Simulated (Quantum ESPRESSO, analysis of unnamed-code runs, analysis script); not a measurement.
Entries from a set of simulations; values are calculated unless marked as measured.

SnO2 (P4_2/mnm):N_O, transition levels from a 72-atom cell (Quantum ESPRESSO). The cell holds 72 atoms: 24 Sn, 47 O and 1 N. Cell: a = 9.545 Å, b = 9.545 Å, c = 9.642 Å, α = 90.0°, β = 90.0°, γ = 90.0°. It derives from SnO2 (space group P4_2/mnm). Nearest the centre at fractional (0.403, 0.597, 0.500): N28 at 0.02 Å, Sn62 at 2.10 Å, Sn68 at 2.10 Å, Sn25 at 2.11 Å, O45 at 2.65 Å, O65 at 2.93 Å, O71 at 2.93 Å, O18 at 2.94 Å. The calculation used Quantum ESPRESSO plane-wave DFT, PBEsol, GBRV 1.5 PBEsol potentials; relaxation of all atoms of a defect supercell (and 2 further levels or steps) in Quantum ESPRESSO 7.5 and analysis script, with k points one point (1/4, 1/4, 1/4), cutoff 544.228 eV, 316 bands, valence Sn: 14.0, N: 5.0, O: 6.0 e, potential kinds Sn: us, N: us, O: us, pp set GBRV 1.5 PBEsol, ecut scale 0.9, cell from relaxed with Quantum ESPRESSO at this level in an earlier run in one of its runs. The gap of the host is 0.90 eV. The formation energy at charge 0, Fermi level at the valence top, the exchanged atoms from their elements is 4.54 eV. It took 2 runs, 24 min in all on 4 MPI ranks of Arm Neoverse V1, shared host (the runs of this entry). With Quantum ESPRESSO, N_O has no stable level inside the gap between charges −1 and 0 (the lowest state changes at (0/−1) 1.07 eV), in a gap of 0.90 eV. The largest correction, 0.152 eV at charge −1, is 0.174 eV from the point charge and -0.022 eV from the shift. The program's warnings: SCF correction compared to forces is large and the system is metallic, specify occupations. Of the steps between neighbouring charges, (0/−1) (1.07 eV) lies outside the gap. Where such a step puts a carrier into a host band, it costs more at these k-points than at the band edge (no band-filling term is applied), and its value means little; where the carrier stays bound, the too small gap or a large relaxation puts the step outside. Keep in mind: one k-point off the zone centre stands for the whole zone; PBEsol makes the gap too small and tends to spread out bound carriers; spin–orbit coupling, which can matter with heavy atoms, is left out.

[Hosts, paths, dates, database ids (printed as entryN), source tags and the programs' standing remarks are cut or masked in the printed files.]
